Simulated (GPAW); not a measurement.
The O K edge of atom 3 in VPbO3 (Pm-3m), with 2 V at 1.97 Å (linear, site symmetry 4/mmm), was computed in 2 ways: excited-electron core hole (neutral cell) and no core hole. Program and functional: GPAW, LDA + U, without spin-orbit coupling, Gaussian full width 0.9 eV up to 4 eV, rising linearly to 3.5 eV at 25 eV; cells of 5 and 20 atoms (the run without a hole in the smaller).

Each run is counted from its own lowest empty level or Fermi level and scaled to a mean of 1 over its first 20 eV.

```csv
E (eV),run 1,run 2
-2.0,0.00,0.00
-1.4,0.00,0.00
-0.8,0.02,0.03
-0.2,0.50,0.28
0.4,1.25,0.28
1.0,0.48,0.11
1.6,0.33,0.18
2.2,0.86,0.35
2.8,1.38,0.70
3.4,1.39,1.57
4.0,2.26,2.25
4.6,3.00,2.35
5.2,2.72,2.22
5.8,1.22,1.33
6.4,0.28,0.62
7.0,0.03,0.17
7.6,0.00,0.02
8.2,0.00,0.00
8.8,0.02,0.01
9.4,0.07,0.07
10.0,0.18,0.25
10.6,0.41,0.68
11.2,0.75,1.32
11.8,1.14,1.90
12.4,1.50,2.08
13.0,1.73,1.94
13.6,1.72,1.67
14.2,1.45,1.39
14.8,1.12,1.15
15.4,0.91,1.00
16.0,0.81,0.94
16.6,0.79,0.93
17.2,0.83,0.97
17.8,0.94,1.07
18.4,1.10,1.17
19.0,1.19,1.21
19.6,1.18,1.16
20.2,1.06,1.03
20.8,0.88,0.87
21.4,0.71,0.71
22.0,0.58,0.57
22.6,0.48,0.48
23.2,0.42,0.43
23.8,0.38,0.41
24.4,0.37,0.42
25.0,0.38,0.45
25.6,0.40,0.48
26.2,0.42,0.51
26.8,0.44,0.54
27.4,0.45,0.55
28.0,0.45,0.56
28.6,0.44,0.56
29.2,0.44,0.56
29.8,0.43,0.57
30.4,0.45,0.60
31.0,0.47,0.66
31.6,0.51,0.73
```

**Question.** Which run is which?

Run 1: no core hole (area from −2 to 6 eV 9.2, main maxima 0.4 eV (1.25), 2.8 eV (1.38), 4.8 eV (3.11) and 13.3 eV (1.76)). Run 2: excited-electron core hole (neutral cell) (area from −2 to 6 eV 6.9, main maxima 0.1 eV (0.37), 4.9 eV (2.40), 12.4 eV (2.08) and 19.0 eV (1.21)). With each curve scaled to its own mean, the area from −2 to 6 eV with the hole is 6.9 against 9.2, and the centre of weight from −1 to 20 eV moves by +1.1 eV (first and strongest maxima below 20 eV: 0.4 eV (1.25), 2.8 eV (1.38), 4.8 eV (3.11) and 13.3 eV (1.76) without the hole, 0.1 eV (0.37), 4.9 eV (2.40), 12.4 eV (2.08) and 19.0 eV (1.21) with it): the near-edge weight falls against the higher-lying part.

What the underlying runs cost (GPAW, LDA+U, spin-polarised, VPbO3, cutoff 500 eV), all on 4 MPI ranks of Arm Neoverse V2, shared host:

| run | atoms | k-mesh | spectrum's k-mesh | empty bands | core hole | wall time |
| --- | --- | --- | --- | --- | --- | --- |
| SCF | 5 | 6×6×6 | – | – | – | 32 s |
| core-level spectrum | 5 | 9×9×9 | 5×5×5 | 44 | – | 67 s |
| core-level spectrum | 20 | 3×3×3 | 4×4×4 | 167 | XCH | 17 min |

[Banner, clock and machine lines of the logs are left out without a mark of their own.]

[Logs are printed without paths, hosts, clocks, repeated set-up lines and the standing remarks that a program may print on its own settings, such as how far it seeks lower states.]

[Hosts, paths, dates, database ids (printed as entryN), source tags and the programs' standing remarks are cut or masked in the printed files.]

[Lists of maxima count a maximum above −3 eV only where it reaches 4 % of the highest in the window and stands out from its surroundings by 2 % of it (1.5 % where it reaches 55 %); shoulders and weaker maxima are passed over, and of the rest the first, up to two pre-edge ones and the few strongest are named.]
